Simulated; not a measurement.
# Screening in CdIn2S4 (Cadmoindite), part 2 of 2

Aim: the electronic dielectric constant of CdIn2S4 (Cadmoindite) by perturbation theory, a sum over states and the RPA step of G0W0.

Linear response on LDA, plane waves, PAW. Known limits of the many-body steps: not at the basis limit; no spin-orbit coupling; coarse k mesh.

So far. Step 2 (Response to a homogeneous field): One over ε∞ averages 0.13, under the quarter of exact exchange in PBE0, which by this rule of thumb may open the gap too far. Step 3 (Independent-particle spectrum): The sum gives ε∞ = 8.11 without local fields.

In doubt: the program warns that the response may not be converged on this k-mesh (step 2), which bears on dielectric and field responses.

## 3. Independent-particle spectrum (continued)

Level of this step: independent-particle optics on LDA, plane waves, PAW.

The ε₂, xx=yy=zz has structure finer than the step of the table below, so its rows give means over 1 eV, whole bins alone (the curve runs from 0 to 25 eV). Peaks (eV: height): 4.5: 12.1, 5.5: 12.0.

Independent particles, no local fields, Gaussian width 0.2 eV. ε₂, xx=yy=zz against photon energy; means over each step:

| photon energy (eV) | ε₂, xx=yy=zz |
| --- | --- |
| 1 | 0.0385 |
| 2 | 1.27 |
| 3 | 3.68 |
| 4 | 9.59 |
| 5 | 10.3 |
| 6 | 10.5 |
| 7 | 6.86 |
| 8 | 4.92 |
| 9 | 3.76 |
| 10 | 2.47 |
| 11 | 1.68 |
| 12 | 1.18 |
| 13 | 0.825 |
| 14 | 0.664 |
| 15 | 0.526 |
| 16 | 0.448 |
| 17 | 0.412 |
| 18 | 0.437 |
| 19 | 0.482 |
| 20 | 0.409 |
| 21 | 0.432 |
| 22 | 0.293 |
| 23 | 0.258 |
| 24 | 0.230 |

The loss function, xx=yy=zz has structure finer than the step of the table below, so its rows give means over 1 eV, whole bins alone (the curve runs from 0 to 25 eV). Peaks (eV: height): 16.0: 2.22, 21.4: 1.34.

Independent particles, no local fields, Gaussian width 0.2 eV. Loss function, xx=yy=zz against photon energy; means over each step:

| photon energy (eV) | loss function, xx=yy=zz |
| --- | --- |
| 1 | 4.4e-4 |
| 2 | 0.0125 |
| 3 | 0.0249 |
| 4 | 0.0475 |
| 5 | 0.0809 |
| 6 | 0.0949 |
| 7 | 0.138 |
| 8 | 0.181 |
| 9 | 0.200 |
| 10 | 0.263 |
| 11 | 0.336 |
| 12 | 0.464 |
| 13 | 0.733 |
| 14 | 1.13 |
| 15 | 1.77 |
| 16 | 2.16 |
| 17 | 1.84 |
| 18 | 1.33 |
| 19 | 1.25 |
| 20 | 1.19 |
| 21 | 1.17 |
| 22 | 1.02 |
| 23 | 0.721 |
| 24 | 0.543 |

## 4. RPA screening from the G0W0 run

Now the one-shot GW correction: screening in the RPA, then the self-energy of the levels asked for.

This step: G0W0 on LDA, plane waves, PAW.

input.yaml

```yaml
crystal:
  lattice:
    - [0.0, 5.3985, 5.3985]
    - [5.3985, 0.0, 5.3985]
    - [5.3985, 5.3985, 0.0]
  atoms:
    - { symbol: Cd, position: [0.0, 0.0, 0.0] }
    - { symbol: Cd, position: [0.25, 0.25, 0.25] }
    - { symbol: In, position: [0.625, 0.625, 0.625] }
    - { symbol: In, position: [0.125, 0.625, 0.625] }
    - { symbol: In, position: [0.625, 0.625, 0.125] }
    - { symbol: In, position: [0.625, 0.125, 0.625] }
    - { symbol: S, position: [0.386, 0.386, 0.386] }
    - { symbol: S, position: [0.408, 0.864, 0.864] }
    - { symbol: S, position: [0.386, 0.386, 0.842] }
    - { symbol: S, position: [0.864, 0.408, 0.864] }
    - { symbol: S, position: [0.842, 0.386, 0.386] }
    - { symbol: S, position: [0.864, 0.864, 0.864] }
    - { symbol: S, position: [0.386, 0.842, 0.386] }
    - { symbol: S, position: [0.864, 0.864, 0.408] }
kpoints:
  mp_grid: { grid: [2, 2, 2] }
hamiltonian:
  xc: lda
scf:
  occupations: { method: fixed }
gw:
  n_empty_bands: 1059
  ecut_chi: 130.0
  qp_bands: [v4, c4]
  qp_kpoints: band_edges
  screening: { model: contour_deformation }
```

On the command line:

```bash
$ dft run input.yaml --threads 3 --pin off --max-ram 92160MiB --backend cuda --events-out ev --progress --plain --runs-dir out --devices 1 --max-vram 13GiB
```

Numbers of over 12 decimals in the logs are rounded to 6 here.

The log of the run:

```text
GPUs: using 1 of 1 available (devices: 1).
[...]
GPU FFT provider: cuFFT
GPU libraries: cuBLAS 13.8.2, cuFFT 12.4.0, cuSOLVER 12.3.4
Crystal: 14 atoms, lattice volume = 314.666 Å³
Basis set: ecut = 420 eV, 6183 PW (Γ)
Bands: 84, of which v1, the nominal top of the filled ones, is band 70 counted from 1 (69 counted from 0)
Symmetry: 48 space group operations
[...]
k-points: 3 of 8
[...]
0    74      8.7199    -9.4812    -3.7724   -13.6530  0.7728     9.1231     9.1192  root
[...]
2    71     10.1080   -10.7336    -4.2593   -15.5137  0.7578    10.6367    10.6288  root
     2    72     10.1080   -10.7336    -4.2593   -15.5137  0.7578    10.6367    10.6288  root
     2    73     10.3775   -10.5267    -4.3289   -15.3882  0.7544    10.9187    10.9100  root
     2    74     10.3775   -10.5267    -4.3289   -15.3882  0.7544    10.9187    10.9100  root
[key lines of the parts left out:]
SCF converged after 7 iterations
Free energy (F): -45028.917185 eV
Fermi energy:    6.767296 eV
```

Wall time 35 s (1 × NVIDIA H100 80GB HBM3 (shared by 6 runs) with 3 threads of AMD EPYC 7R13 (Zen 3), shared host); peak memory 2.3 GiB; 41 s of CPU time.

Numbers from this step:

```
bands summed                                 : 1129
RPA ε∞ on this mesh (eigenvalues)            : 12.37, 12.37, 12.37
plane waves in the screening matrix          : 1067
G0W0 gap on the mesh                         : 2.127 eV
k of the valence top                         : 0, 0, -0.5
k of the conduction bottom                   : 0, 0, 0
starting gap on the mesh                     : 1.173 eV
least direct G0W0 gap on the computed points : 2.187 eV
```

The gap on the mesh goes from 1.17 eV to 2.13 eV, a correction of +0.95 eV. Between the two edge states, bare exchange in place of the xc potential would open the gap by 7.26 eV, and correlation takes back 6.31 eV.

Mean over the mesh in bins of 0.25 1/Å. The static inverse dielectric function, diagonal by length of q+G:

| length of q+G (Å⁻¹) | static inverse dielectric function, diagonal |
| --- | --- |
| 0.54 | 0.220 |
| 0.82 | 0.287 |
| 0.98 | 0.337 |
| 1.27 | 0.417 |
| 1.47 | 0.485 |
| 1.74 | 0.552 |
| 2.02 | 0.621 |
| 2.22 | 0.665 |
| 2.48 | 0.716 |
| 2.71 | 0.754 |
| 2.98 | 0.793 |
| 3.26 | 0.826 |
| 3.52 | 0.854 |
| 3.77 | 0.877 |
| 3.99 | 0.896 |
| 4.24 | 0.914 |
| 4.51 | 0.931 |
| 4.77 | 0.944 |
| 5.02 | 0.955 |
| 5.26 | 0.964 |
| 5.51 | 0.971 |
| 5.74 | 0.977 |

## 5. The values together

Times are wall times on 1 × NVIDIA H100 80GB HBM3 (shared by 6 runs) with 3 threads of AMD EPYC 7R13 (Zen 3), shared host, good to a factor of about two.

| method | mesh | ε∞, low | middle | high | mean | time |
| --- | --- | --- | --- | --- | --- | --- |
| perturbation theory (local fields and xc kernel) | 4×4×4 (response on 512 points) | 7.51 | 7.51 | 7.51 | 7.51 | 71 s |
| sum over states (no local fields) | 4×4×4 | 8.11 | 8.11 | 8.11 | 8.11 | 40 s |
| RPA with local fields, on the GW mesh | 2×2×2 | 12.37 | 12.37 | 12.37 | 12.37 | 35 s |

## 6. Results

```yaml
perturbation_theory_local_fields_and_xc_kernel: 7.51, 7.51, 7.51
sum_over_states_no_local_fields: 8.11, 8.11, 8.11
rpa_with_local_fields_on_the_gw_mesh: 12.37, 12.37, 12.37
```

In words: Mean Born effective charge: Cd1 2.50, In3 3.39, S7 -2.32 e. Distinct peaks of the ε₂, xx=yy=zz stand at 4.5 and 5.5 eV; the one at 4.5 eV is strongest. Distinct peaks of the loss function, xx=yy=zz stand at 16.0 and 21.4 eV; the one at 16 eV is strongest. The sum without local fields gives 8.11 in the mean against 7.51 by perturbation theory; local fields lower ε∞ and the xc kernel gives part of it back, though the sum also carries the error of its own mesh. The RPA values on the 2×2×2 mesh average 1.65 times those of perturbation theory (means 12.37 and 7.51). Without the xc kernel RPA should lie a little lower; it lies higher here. Perturbation theory sums its response on a denser mesh of its own, so the coarser sum of the GW run is the likely cause. LDA usually puts the gap too low, which tends to raise ε∞. Ions are clamped, so the lattice part of the static constant is not in these numbers.

[Paths, hosts, dates, memory and timing lines, banners, echoed tables and standing remarks are left out of the program output.]

[Logs are printed without paths, hosts, clocks, repeated set-up lines and the standing remarks that a program may print on its own settings, such as how far it seeks lower states.]

[Runs of the session that timed out or met a known fault of the program may be left out.]

[Cells called generated may have been cut or substituted from an entry of the Crystallography Open Database or the Materials Project.]

[Hosts, paths, dates, database ids (printed as entryN), source tags and the programs' standing remarks are cut or masked in the printed files.]
